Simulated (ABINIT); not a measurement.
**Beyond one shot: LiH (Fm-3m)**

Aim: iterate the self-energy on LiH (Fm-3m) and follow the gap from cycle to cycle.

Calculated with ABINIT 10.8.3; PBE and many-body steps on it, plane waves.

The database entry behind the starting cell differs from later determinations by our own check (the deuteride, about 0.2 % short), so it need not match the best structure at ambient conditions.

## 1. Set-up

The structure is cubic, space group Fm-3m (No. 225). The conventional cell has a = 4.074 Å, b = 4.074 Å, c = 4.074 Å, α = 90.00°, β = 90.00°, γ = 90.00°. Li has 6 H at 2.04 Å nearest. Nearest to H lie 6 Li at 2.04 Å. Farther neighbours are not listed.

The cell and positions come from the Crystallography Open Database and are kept as given unless a step says otherwise.

## 2. Empty states on the mesh, 6×6×6 mesh, 37 bands

This step: ABINIT 10.8.3; DFT, PBE, plane waves, norm-conserving pseudopotentials.

The sums over transitions need many empty states on a uniform mesh; this step solves for them.

Contents of run.abi:

```
acell 3*1.0 Angstrom
rprim 
  0.000000000000 2.036750000000 2.036750000000
  2.036750000000 -0.000000000000 2.036750000000
  2.036750000000 2.036750000000 -0.000000000000
ntypat 2
znucl 3 1
natom 2
typat 1 2
xred 
  0.000000000000 0.000000000000 0.000000000000
  0.500000000000 0.500000000000 0.500000000000
pp_dirpath "pseudos"
pseudos "Li.upf, H.upf"
ecut 33
ngkpt 6 6 6
nshiftk 1
shiftk 0 0 0
kptopt 1
chksymbreak 0
irdden 1
istwfk *1
nband 37
prtvol 0
optdriver 6
gwr_task "HDIAGO"
paral_kgb 0
occopt 1
indata_prefix "in"
outdata_prefix "out"
tmpdata_prefix "tmp"
```

Launch:

```
OMP_NUM_THREADS=1 mpirun -n 4 abinit run.abi > log
```

What it wrote:

```text
.Version 10.8.3 of ABINIT. v10.8.2 released Aug 2026.

 Symmetries : space group Fm -3 m (#225); Bravais cF (face-center cubic)
[... echo of the input left out ...]
== DATASET  1 ==================================================================
-   mpi_nproc: 4, omp_nthreads: 1 (-1 if OMP is not activated)

--- !DatasetInfo
iteration_state: {dtset: 1, }
dimensions: {natom: 2, nkpt: 16, mband: 37, nsppol: 1, nspinor: 1, nspden: 1, mpw: 1056, }
cutoff_energies: {ecut:  33.0, pawecutdg:  -1.0, }
[...]
Direct band gap semiconductor
 Fundamental gap:     3.022 (eV)
   VBM:    -0.348 (eV) at k: [ 5.0000E-01,  5.0000E-01,  0.0000E+00]
   CBM:     2.674 (eV) at k: [ 5.0000E-01,  5.0000E-01,  0.0000E+00]
 Direct gap:         3.022 (eV) at k: [ 5.0000E-01,  5.0000E-01,  0.0000E+00]

== END DATASET(S) ==============================================================
================================================================================

 -outvars: echo values of variables after computation  --------
           etotal      0.0000000000E+00
            nband          37
             nkpt          16
          spgroup         225
 [... the other variables as echoed above ...]

 Calculation completed.
```

The job ended after 6.5 s (4 MPI ranks of Arm Neoverse V1, shared host; peak memory 0.52 GiB).

Numbers from this step:

- gap: 3.022 eV
- k of the valence top: 0.5, 0.5, 0
- k of the conduction bottom: 0.5, 0.5, 0
- least direct gap: 3.022 eV
- k points computed: 16
- lowest point of the top converged band, above the valence top: 67.6084 eV

On this mesh the gap is 3.022 eV.

The density comes from a self-consistent run that is not shown.

## 3. Screening, 6×6×6 mesh, 29 bands, screening to 108.8 eV

The RPA dielectric matrix is built and inverted for each q.

This step: RPA screening on PBE, plane waves, norm-conserving pseudopotentials.

run.abi: that of step 2 with these lines changed.

```diff
@@ -20,10 +20,11 @@
 chksymbreak 0
-irdden 1
 istwfk *1
-nband 37
-prtvol 0
-optdriver 6
-gwr_task "HDIAGO"
-paral_kgb 0
 occopt 1
+irdwfk 1
+optdriver 3
+nband 29
+ecuteps 4
+inclvkb 2
+awtr 1
+symchi 1
 indata_prefix "in"
```

What it wrote:

```text
.Version 10.8.3 of ABINIT. v10.8.2 released Aug 2026.

 Symmetries : space group Fm -3 m (#225); Bravais cF (face-center cubic)
[... echo of the input left out ...]
== DATASET  1 ==================================================================
-   mpi_nproc: 4, omp_nthreads: 1 (-1 if OMP is not activated)

--- !DatasetInfo
iteration_state: {dtset: 1, }
dimensions: {natom: 2, nkpt: 16, mband: 29, nsppol: 1, nspinor: 1, nspden: 1, mpw: 1056, }
cutoff_energies: {ecut:  33.0, pawecutdg:  -1.0, }
electrons: {nelect:   4.00000000E+00, charge:   0.00000000E+00, occopt:   1.00000000E+00, tsmear:   1.00000000E-02, }

 SCREENING: Calculation of the susceptibility and dielectric matrices

 Based on a program developped by R.W. Godby, V. Olevano, G. Onida, and L. Reining.
 Incorporated in ABINIT by V. Olevano, G.-M. Rignanese, and M. Torrent.
.Using double precision arithmetic ; gwpc =  8

[... cell and pseudopotentials left out ...]
--------------------------------------------------------------------------------

 ==== K-mesh for the wavefunctions ====
 Number of points in the irreducible wedge :    16
[... list of points left out ...]
 Together with 48 symmetry operations and time-reversal symmetry
 yields   216 points in the full Brillouin Zone.

 ==== Q-mesh for the screening function ====
 Number of points in the irreducible wedge :    16
[... list of points left out ...]
 Together with 48 symmetry operations and time-reversal symmetry
 yields   216 points in the full Brillouin Zone.

 setmesh: FFT mesh size selected  =    20x   20x   20
          total number of points  =         8000

 vcoul_init : cutoff-mode = AUXILIARY_FUNCTION
 q-points for optical limit:   1
     1)      0.000010    0.000020    0.000030

- screening: taking advantage of time-reversal symmetry
- Maximum band index for partially occupied states nbvw = 2
- Remaining bands to be divided among processors   nbcw = 27
- Number of bands treated by each node ~6

 Number of electrons calculated from density =    4.0000; Expected =    4.0000
 average of density, n =  0.035077
 r_s =    1.8951
 omega_plasma =   18.0662 [eV]

 calculating chi0 at frequencies [eV] :
  1    0.000000E+00    0.000000E+00
  2    0.000000E+00    1.806615E+01

--------------------------------------------------------------------------------
  q-point number  1        q = ( 0.000000, 0.000000, 0.000000) [r.l.u.]
--------------------------------------------------------------------------------
[... chi0 elements left out ...]
 For q-point:  0.000010 0.000020 0.000030
  dielectric constant =   4.1820
  dielectric constant without local fields =   4.5857

  Average fulfillment of the sum rule on Im[epsilon] for q-point    1 :     69.92  [%]
[... wings left out ...]
  q-point number  2        q = ( 0.166667, 0.000000, 0.000000) [r.l.u.]
--------------------------------------------------------------------------------
[... chi0 elements left out ...]
  Average fulfillment of the sum rule on Im[epsilon] for q-point    2 :     85.24  [%]

 [... 14 further q-points ...]
```

It took 3.2 s on 4 MPI ranks; peak memory 0.39 GiB.

This step gave:

- ε∞ with local fields, on this mesh, along the program's q direction: 4.182
- the same without local fields: 4.586
- plasma frequency: 18.07 eV
- plane waves in the screening matrix: 59

Local fields lower ε∞ by 9 %.

## 4. G0W0

The self-energy is evaluated for the states that the input lists, and the levels follow from it, in one-shot runs by the linearised quasiparticle equation.

This step: G0W0 on PBE, plane waves, norm-conserving pseudopotentials.

run.abi: that of step 3 with these lines changed.

```diff
@@ -23,8 +23,17 @@
 irdwfk 1
-optdriver 3
+optdriver 4
 nband 29
+gwcalctyp 0
+ecutsigx 33
+symsigma 1
+nkptgw 2
+kptgw 
+  0.5000000000 0.5000000000 0.0000000000
+  0.0000000000 0.0000000000 0.0000000000
+bdgw 
+  1 5
+  1 6
 ecuteps 4
-inclvkb 2
-awtr 1
-symchi 1
+irdscr 1
+ppmodel 1
 indata_prefix "in"
```

What it wrote:

```text
.Version 10.8.3 of ABINIT. v10.8.2 released Aug 2026.

 Symmetries : space group Fm -3 m (#225); Bravais cF (face-center cubic)
[... echo of the input left out ...]
== DATASET  1 ==================================================================
-   mpi_nproc: 4, omp_nthreads: 1 (-1 if OMP is not activated)

--- !DatasetInfo
iteration_state: {dtset: 1, }
dimensions: {natom: 2, nkpt: 16, mband: 29, nsppol: 1, nspinor: 1, nspden: 1, mpw: 1056, }
cutoff_energies: {ecut:  33.0, pawecutdg:  -1.0, }
electrons: {nelect:   4.00000000E+00, charge:   0.00000000E+00, occopt:   1.00000000E+00, tsmear:   1.00000000E-02, }

 SIGMA: Calculation of the GW corrections

 Based on a program developped by R.W. Godby, V. Olevano, G. Onida, and L. Reining.
 Incorporated in ABINIT by V. Olevano, G.-M. Rignanese, and M. Torrent.
.Using double precision arithmetic ; gwpc =  8

[... cell and pseudopotentials left out ...]
--------------------------------------------------------------------------------

 ==== K-mesh for the wavefunctions ====
 Number of points in the irreducible wedge :    16
[... list of points left out ...]
 Together with 48 symmetry operations and time-reversal symmetry
 yields   216 points in the full Brillouin Zone.

 ==== Q-mesh for screening function ====
 Number of points in the irreducible wedge :    16
[... list of points left out ...]
 Together with 48 symmetry operations and time-reversal symmetry
 yields   216 points in the full Brillouin Zone.

 vcoul_init : cutoff-mode = AUXILIARY_FUNCTION
 q-points for optical limit:   1
     1)      0.000010    0.000020    0.000030
 setmesh: FFT mesh size selected  =    30x   30x   30
          total number of points  =        27000

 Number of electrons calculated from density =    4.0000; Expected =    4.0000
 average of density, n =  0.035077
 r_s =    1.8951
 omega_plasma =   18.0662 [eV]

 === KS Band Gaps ===
  >>>> For spin  1
   Minimum direct gap =   3.0221 [eV], located at k-point      :   0.5000  0.5000  0.0000
   Fundamental gap    =   3.0221 [eV], Top of valence bands at :   0.5000  0.5000  0.0000
                                       Bottom of conduction at :   0.5000  0.5000  0.0000
 SIGMA fundamental parameters:
 PLASMON POLE MODEL  1
 number of plane-waves for SigmaX                 1037
 number of plane-waves for SigmaC and W             59
 number of plane-waves for wavefunctions          1037
 number of bands                                    29
 number of independent spin polarizations            1
 number of spinorial components                      1
 number of k-points in IBZ                          16
 number of q-points in IBZ                          16
 number of symmetry operations                      48
 number of k-points in BZ                          216
 number of q-points in BZ                          216
 number of frequencies for dSigma/dE                 9
 frequency step for dSigma/dE [eV]                0.25
 number of omega for Sigma on real axis              0
 max omega for Sigma on real axis  [eV]           0.00
 zcut for avoiding poles [eV]                     0.10

 EPSILON^-1 parameters (SCR file):
 dimension of the eps^-1 matrix on file             59
 dimension of the eps^-1 matrix used                59
 number of plane-waves for wavefunctions          1037
 number of bands                                    29
 number of q-points in IBZ                          16
 number of frequencies                               2
 number of real frequencies                          1
 number of imag frequencies                          1

 matrix elements of self-energy operator (all in [eV])

 Perturbative Calculation

--- !SelfEnergy_ee
iteration_state: {dtset: 1, }
kpoint     : [   0.500,    0.500,    0.000, ]
spin       : 1
KS_gap     :    3.022
QP_gap     :    4.827
Delta_QP_KS:    1.804
data: !SigmaeeData |
     Band     E0 <VxcDFT>   SigX SigC(E0)      Z dSigC/dE  Sig(E)    E-E0       E
        1 -44.599 -25.708 -39.768   5.166   0.774  -0.292 -32.591  -6.883 -51.481
        2  -0.348 -11.307 -14.604   1.732   0.772  -0.296 -12.515  -1.207  -1.555
        3   2.674  -7.646  -3.654  -3.255   0.810  -0.234  -7.049   0.597   3.271
        4  10.239  -8.235  -2.665  -4.393   0.778  -0.285  -7.319   0.916  11.155
        5  10.239  -8.235  -2.665  -4.393   0.778  -0.285  -7.319   0.916  11.155

--- !SelfEnergy_ee
iteration_state: {dtset: 1, }
kpoint     : [   0.000,    0.000,    0.000, ]
spin       : 1
KS_gap     :   20.729
QP_gap     :   22.973
Delta_QP_KS:    2.243
data: !SigmaeeData |
     Band     E0 <VxcDFT>   SigX SigC(E0)      Z dSigC/dE  Sig(E)    E-E0       E
        1 -44.649 -25.626 -39.706   5.176   0.781  -0.280 -32.584  -6.958 -51.607
        2  -5.602  -9.916 -15.613   3.532   0.713  -0.403 -11.459  -1.542  -7.144
        3  15.128 -11.719  -4.658  -5.998   0.660  -0.516 -11.017   0.701  15.829
        4  17.057  -8.963  -2.437  -5.275   0.695  -0.439  -8.094   0.869  17.926
        5  17.057  -8.963  -2.437  -5.275   0.695  -0.439  -8.094   0.869  17.926
        6  17.057  -8.963  -2.437  -5.275   0.695  -0.439  -8.094   0.869  17.926

== END DATASET(S) ==============================================================
================================================================================

 -outvars: echo values of variables after computation  --------
           etotal      0.0000000000E+00
            nband          29
             nkpt          16
          spgroup         225
 [... the other variables as echoed above ...]

 Calculation completed.
```

It took 2.1 s on 4 MPI ranks; peak memory 0.11 GiB; 8 s of CPU time.

This step gave:

| Item | Value |
| --- | --- |
| G0W0 gap on the points computed | 4.826 eV |
| starting gap on the mesh | 3.022 eV |
| k of the valence top | 0.5, 0.5, 0 |
| k of the conduction bottom | 0.5, 0.5, 0 |
| Z at the valence top | 0.772 |
| Z at the conduction bottom | 0.81 |
| least direct G0W0 gap on the computed points | 4.826 eV |

The gap on the mesh goes from 3.02 eV to 4.83 eV, a correction of +1.80 eV.

## 5. Self-consistent COHSEX, cycle 1

This step: self-consistent COHSEX on PBE, plane waves, norm-conserving pseudopotentials.

run.abi: that of step 4 with these lines changed.

```diff
@@ -25,15 +25,42 @@
 nband 29
-gwcalctyp 0
+gwcalctyp 27
 ecutsigx 33
-symsigma 1
-nkptgw 2
+symsigma 0
+nkptgw 16
 kptgw 
+  0.0000000000 0.0000000000 0.0000000000
+  0.1666666667 0.0000000000 0.0000000000
+  0.3333333333 0.0000000000 0.0000000000
+  0.5000000000 0.0000000000 0.0000000000
+  0.1666666667 0.1666666667 0.0000000000
+  0.3333333333 0.1666666667 0.0000000000
+  0.5000000000 0.1666666667 0.0000000000
+  -0.3333333333 0.1666666667 0.0000000000
+  -0.1666666667 0.1666666667 0.0000000000
+  0.3333333333 0.3333333333 0.0000000000
+  0.5000000000 0.3333333333 0.0000000000
+  -0.3333333333 0.3333333333 0.0000000000
   0.5000000000 0.5000000000 0.0000000000
-  0.0000000000 0.0000000000 0.0000000000
+  0.5000000000 0.3333333333 0.1666666667
+  -0.3333333333 0.3333333333 0.1666666667
+  -0.3333333333 0.5000000000 0.1666666667
 bdgw 
-  1 5
-  1 6
+  1 28
+  1 28
+  1 28
+  1 28
+  1 28
+  1 28
+  1 28
+  1 28
+  1 28
+  1 28
+  1 28
+  1 28
+  1 28
+  1 28
+  1 28
+  1 28
 ecuteps 4
 irdscr 1
-ppmodel 1
 indata_prefix "in"
```

What it wrote:

```text
.Version 10.8.3 of ABINIT. v10.8.2 released Aug 2026.

 Symmetries : space group Fm -3 m (#225); Bravais cF (face-center cubic)
[... echo of the input left out ...]
== DATASET  1 ==================================================================
-   mpi_nproc: 4, omp_nthreads: 1 (-1 if OMP is not activated)

--- !DatasetInfo
iteration_state: {dtset: 1, }
dimensions: {natom: 2, nkpt: 16, mband: 29, nsppol: 1, nspinor: 1, nspden: 1, mpw: 1056, }
cutoff_energies: {ecut:  33.0, pawecutdg:  -1.0, }
electrons: {nelect:   4.00000000E+00, charge:   0.00000000E+00, occopt:   1.00000000E+00, tsmear:   1.00000000E-02, }

 SIGMA: Calculation of the GW corrections

 Based on a program developped by R.W. Godby, V. Olevano, G. Onida, and L. Reining.
 Incorporated in ABINIT by V. Olevano, G.-M. Rignanese, and M. Torrent.
.Using double precision arithmetic ; gwpc =  8

[... cell and pseudopotentials left out ...]
--------------------------------------------------------------------------------

 ==== K-mesh for the wavefunctions ====
 Number of points in the irreducible wedge :    16
[... list of points left out ...]
 Together with 48 symmetry operations and time-reversal symmetry
 yields   216 points in the full Brillouin Zone.

 ==== Q-mesh for screening function ====
 Number of points in the irreducible wedge :    16
[... list of points left out ...]
 Together with 48 symmetry operations and time-reversal symmetry
 yields   216 points in the full Brillouin Zone.

 vcoul_init : cutoff-mode = AUXILIARY_FUNCTION
 q-points for optical limit:   1
     1)      0.000010    0.000020    0.000030
 setmesh: FFT mesh size selected  =    30x   30x   30
          total number of points  =        27000

 Number of electrons calculated from density =    4.0000; Expected =    4.0000
[...]
QP_gap     :    9.344
Delta_QP_KS:    3.204
data: !SigmaeeData |
     Band     E_DFT   <VxcDFT>   E(N-1)  <Hhartree>   SigX  SigC[E(N-1)]    Z     dSigC/dE  Sig[E(N)]  DeltaE  E(N)_pert E(N)_diago
[...]
--- !SelfEnergy_ee
iteration_state: {dtset: 1, }
kpoint     : [  -0.333,    0.500,    0.167, ]
spin       : 1
KS_gap     :    4.164
QP_gap     :    7.195
Delta_QP_KS:    3.031
data: !SigmaeeData |
     Band     E_DFT   <VxcDFT>   E(N-1)  <Hhartree>   SigX  SigC[E(N-1)]    Z     dSigC/dE  Sig[E(N)]  DeltaE  E(N)_pert E(N)_diago
[...]
27    64.757    -7.295    64.757    72.052    -0.489    -5.847     1.000     0.000    -6.336     0.960    65.716    65.718
       28    67.494    -7.765    67.494    75.258    -0.612    -6.061     1.000     0.000    -6.673     1.091    68.585    68.588

 New Fermi energy :       -2.398191E-02 Ha ,   -6.525811E-01 eV
 New Exchange energy :    -1.989130E+00 Ha ,   -5.412699E+01 eV

 === QP Band Gaps ===
  >>>> For spin  1
   Minimum direct gap =   6.3323 [eV], located at k-point      :   0.5000  0.5000  0.0000
   Fundamental gap    =   6.3110 [eV], Top of valence bands at :  -0.3333  0.5000  0.1667
                                       Bottom of conduction at :   0.5000  0.5000  0.0000

 writing QP data on file : out_QPS

 Convergence of QP corrections
 >>>>> For spin  1 <<<<<
.  kptgw no:  1; Maximum DeltaE = (  -9.733   0.000) for band index:  1
.  kptgw no:  2; Maximum DeltaE = (  -9.910   0.000) for band index:  1
.  kptgw no:  3; Maximum DeltaE = ( -10.183   0.000) for band index:  1
[...]
.  kptgw no: 15; Maximum DeltaE = (  -9.998   0.000) for band index:  1
.  kptgw no: 16; Maximum DeltaE = (  -9.936   0.000) for band index:  1

== END DATASET(S) ==============================================================
================================================================================

 -outvars: echo values of variables after computation  --------
           etotal      0.0000000000E+00
            nband          29
             nkpt          16
          spgroup         225
 [... the other variables as echoed above ...]

 Calculation completed.
```

Run time: 62 s. Hardware: 4 MPI ranks; peak memory 1.2 GiB.

Numbers from this step:

```yaml
quasiparticle_gap_on_the_mesh: 6.311 eV
gap_of_the_density_functional_on_the_mesh: 3.022 eV
k_of_the_valence_top: -0.3333, 0.5, 0.1667
k_of_the_conduction_bottom: 0.5, 0.5, 0
z_at_the_valence_top: 1
z_at_the_conduction_bottom: 1
least_direct_quasiparticle_gap_on_the_computed_points: 6.332 eV
```

Against G0W0 in ABINIT (6×6×6 mesh, 29 bands, screening to 108.8 eV, Godby-Needs plasmon pole), the gap moves by +1.485 eV.

(Part 1 of 3 ends here.)

[Paths, hosts, dates, memory and timing lines, banners, echoed tables and standing remarks are left out of the program output.]

[Logs are printed without paths, hosts, clocks, repeated set-up lines and the standing remarks that a program may print on its own settings, such as how far it seeks lower states.]

[Runs of the session that timed out or met a known fault of the program may be left out.]

[Hosts, paths, dates, database ids (printed as entryN), source tags and the programs' standing remarks are cut or masked in the printed files.]

[G0W0 gaps are taken among the corrected bands and points alone; a level outside them can change the order at an edge.]

[Where the unnamed code stands beside ABINIT at settings called matched, ABINIT's density can come from a denser mesh and the files from another edition; pairs whose starting gaps differed by over 0.03 eV were left out, so agreement reads better than it is.]
